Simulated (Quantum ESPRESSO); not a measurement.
# The (100) face of rock-salt TaN (12-atom slab): surface electronic structure, part 5 of 5

Wanted: the bands by layer, the work function or ionisation potential, and valence spectra of the (100) face of rock-salt TaN (12-atom slab). Spin–orbit coupling is left out of the bands unless a step names it.

Quantum ESPRESSO 7.5; DFT, PBEsol, plane waves, ultrasoft GBRV pseudopotentials, scalar-relativistic.

So far, work function, upper face (eV): step 4 (planar potential and vacuum level) 3.19.

## 6. Bands by layer (continued)

A(k,E), middle over k along the path and E. Zero: Fermi level.

Ten even steps from '_' (0.07 eV⁻¹) to '@' (7.22 eV⁻¹), each cell a mean:
```
....--++==--::____..--==++%%%%**++==----==--==..____----==##
....--====--::........--####**++++==----++==--::........++##
----::======------::..==++--==----::::..--==::::----..::++==
______::--::--====----==**##==::..______::==::--====::==++##
______..----::::::::::::::::::....______..--::::::::::::::::
________--::..........--..__....__....__..::::........::::..
____....::::........::==____..::..__..::::----........--::__
..::::::..::::......--..______..::............::....::--____
::....____..::::::----__________....____..__::::::----::____
____..____..::::::::::________..__......____::::::::::..____
____..____..::........______________....____..........______
__....____..::::..::________________..........::......______
::::..______..::::::__________________________..::::..______
....__________----..__________________________..----________
____....____..==**::______________..__________..**++________
........__..::##@@==______________..__________--@@%%..______
::::......::--**++++..____________..________::++****==______
++==--::::::**==--**--__________..::..__....--++--==**..____
--====::::--**::..==++..______..----==------==++..::++==..__
%%####++++**==____::**--::..::==++****##++==++--____==++--..
##++++****++::......++%%++++**%%####****##**++......::####++
::--::::--::..::::..::==@@@@@@==--::::------::::::::..--**@@
```
Columns: k along the path (Å⁻¹) from 0 to 5.76 (not evenly spaced); rows upwards: E (eV) from -7.7 to 2.26.

Peaks of A(k,E) at the labelled points: for each region the eleven nearest the zero at most, each over 6 % of that point's highest, and the highest may be left out; weight and spread sum the levels within three half widths or 0.3 eV, so near peaks share levels. Peaks of the spectral function, the first 40 of 108 rows:

```csv
point,weight on,E (eV),A (1/eV),weight near the peak,rms spread of levels (eV)
"(½,0)",total,-6.8,18.42,16,0.167
"(½,0)",total,-5.74,15.43,12,0.239
"(½,0)",total,-5.06,16.42,12,0.119
"(½,0)",total,-3.96,8.034,8,0.281
"(½,0)",total,-3.4,7.641,8,0.281
"(½,0)",total,-1.38,6.687,4,0
"(½,0)",total,1.2,7.023,4,0
"(½,0)",total,2.02,7.337,4,0
"(½,0)",top,-6.86,4.909,4.081,0.153
"(½,0)",top,-5.72,4.929,4.161,0.249
"(½,0)",top,-5.06,7.254,5.41,0.117
"(½,0)",top,-3.96,3.459,3.048,0.277
"(½,0)",top,-3.4,2.513,3.048,0.277
"(½,0)",top,-1.38,1.774,1.046,0
"(½,0)",top,1.2,1.688,0.913,0
"(½,0)",top,2.02,2.767,1.56,0
"(½,0)",middle,-6.74,9.095,7.838,0.173
"(½,0)",middle,-5.74,5.589,3.678,0.183
"(½,0)",middle,-3.94,1.126,1.904,0.229
"(½,0)",middle,-3.4,2.615,1.904,0.229
"(½,0)",middle,-1.38,3.139,1.908,0
"(½,0)",middle,1.2,3.647,2.175,0
"(½,0)",middle,2.02,1.803,0.88,0
Γ,total,-7.52,4.582,4,0.152
Γ,total,-7.28,4.653,4,0.152
Γ,total,-4.92,21.79,22,0.261
Γ,total,-4.22,10.41,10,0.247
Γ,total,-3.34,16.41,10,0.052
Γ,total,-2.46,6.02,4,0.153
Γ,total,-2.18,6.339,8,0.303
Γ,total,-1.78,8.12,6,0.195
Γ,total,-0.8,7.635,4,0
Γ,total,-0.14,5.633,6,0.255
Γ,total,0.82,14.36,12,0.257
Γ,top,-7.26,1.6,1.04,0.118
Γ,top,-4.98,7.512,6.927,0.237
Γ,top,-3.32,7.192,4.377,0.038
Γ,top,-2.46,2.536,1.659,0.152
Γ,top,-2.2,2.34,2.872,0.313
Γ,top,-1.78,2.605,1.923,0.199
```

States with weight above 0.08 nearest the zero at (½,0) of the zone, within the window kept, -7.9 to 2.3 eV (levels that the program groups as degenerate share a row):

```
E (eV)  weight, total  weight, top  weight, middle  spin
 -3.96           2.00         0.90            0.20  down
 -3.96           2.00         0.90            0.20    up
 -3.39           2.00         0.62            0.75  down
 -3.39           2.00         0.62            0.75    up
 -1.38           2.00         0.52            0.95  down
 -1.38           2.00         0.52            0.95    up
  1.19           2.00         0.46            1.09  down
  1.19           2.00         0.46            1.09    up
  2.03           2.00         0.78            0.44  down
  2.03           2.00         0.78            0.44    up
```

States with weight above 0.08 nearest the zero at (0,½) of the zone, within the window kept, -7.9 to 2.3 eV (levels that the program groups as degenerate share a row):

```csv
E (eV),"weight, total","weight, top","weight, middle",spin
-0.08,2.00,0.93,0.14,down
-0.08,2.00,0.93,0.14,up
0.70,2.00,0.44,1.13,down
0.70,2.00,0.44,1.13,up
0.73,2.00,0.52,0.97,down
0.73,2.00,0.52,0.97,up
1.32,2.00,0.92,0.15,down
1.32,2.00,0.92,0.15,up
1.71,2.00,0.62,0.76,down
1.71,2.00,0.62,0.76,up
```

States with weight above 0.08 nearest the zero at (½,½) of the zone, within the window kept, -7.9 to 2.3 eV (levels that the program groups as degenerate share a row):

```csv
E (eV),"weight, total","weight, top","weight, middle",spin
-0.08,2.00,0.93,0.14,down
-0.08,2.00,0.93,0.14,up
0.70,2.00,0.44,1.13,down
0.70,2.00,0.44,1.13,up
0.73,2.00,0.52,0.97,down
0.73,2.00,0.52,0.97,up
1.32,2.00,0.92,0.15,down
1.32,2.00,0.92,0.15,up
1.71,2.00,0.62,0.76,down
1.71,2.00,0.62,0.76,up
```

## 7. Results

```yaml
work_function: 3.19 eV
ta_5d_centre_of_the_filled_part_above_minus_10_ev_from_the_plotted_curve_layer_3: -4.70 eV
ta_5d_centre_of_the_filled_part_above_minus_10_ev_from_the_plotted_curve_middle: -4.70 eV
ta_5d_centre_of_the_filled_part_above_minus_10_ev_from_the_plotted_curve_layer_1: -4.24 eV
```

**Reading.** The Fermi level of the (100) face of rock-salt TaN (12-atom slab) lies 3.19 eV below the vacuum. Only the strongest levels a point were stored, too few to count surface states. At 21.2 eV the valence spectrum has its highest listed peaks within 10.8 eV at 0.8 eV (Ta 5d) and 6.9 eV (N 2p). At 1486.7 eV the valence spectrum has its highest listed peaks within 13 eV at 0.8 eV (Ta 5d) and 6.9 eV (Ta 5d). The shell named is the one with most of the intensity, cross sections included, not always the one with most states there. Spin–orbit coupling is left out, which matters for the heavy atoms here. The slab's own atoms span 11.4 Å, so bulk bands appear as a few quantum-well levels, and states of the two faces can mix.

Wall times in the study that this comes from, which may hold more runs than are used here (TaN, 12 atoms, cutoff 544.2 eV), on shared hosts:

| program | run | level | k-mesh | hardware | wall time |
| --- | --- | --- | --- | --- | --- |
| Quantum ESPRESSO's pw.x | relaxation of atoms | PBEsol, spin-polarised | 10×10×1 | 4 MPI ranks of Arm Neoverse V2 | 35 min |
| Quantum ESPRESSO's pw.x | SCF | PBEsol, spin-polarised | 12×12×1 | 4 MPI ranks of Arm Neoverse V2 | 4.7 min |
| Quantum ESPRESSO's pp.x and average.x | post-processing | PBEsol | 12×12×1 | 1 thread of Arm Neoverse V2 | 2.9 s |
| Quantum ESPRESSO's projwfc.x | projections | PBEsol | 12×12×1 | 4 MPI ranks of Arm Neoverse V2 | 5.2 s |
| Quantum ESPRESSO's pw.x | bands at fixed density | PBEsol, spin-polarised | – | 4 MPI ranks of Arm Neoverse V2 | 2.6 min |

Each time is that of one step. Some steps read the files of earlier runs, which need not all be listed here.

[Logs are printed without paths, hosts, clocks, repeated set-up lines and the standing remarks that a program may print on its own settings, such as how far it seeks lower states.]

[Hosts, paths, dates, database ids (printed as entryN), source tags and the programs' standing remarks are cut or masked in the printed files.]

[Maps of the electrostatic potential energy from the unnamed code leave out the sawtooth potential of an applied field or a dipole correction, so their vacuum need not be flat; work functions include it.]
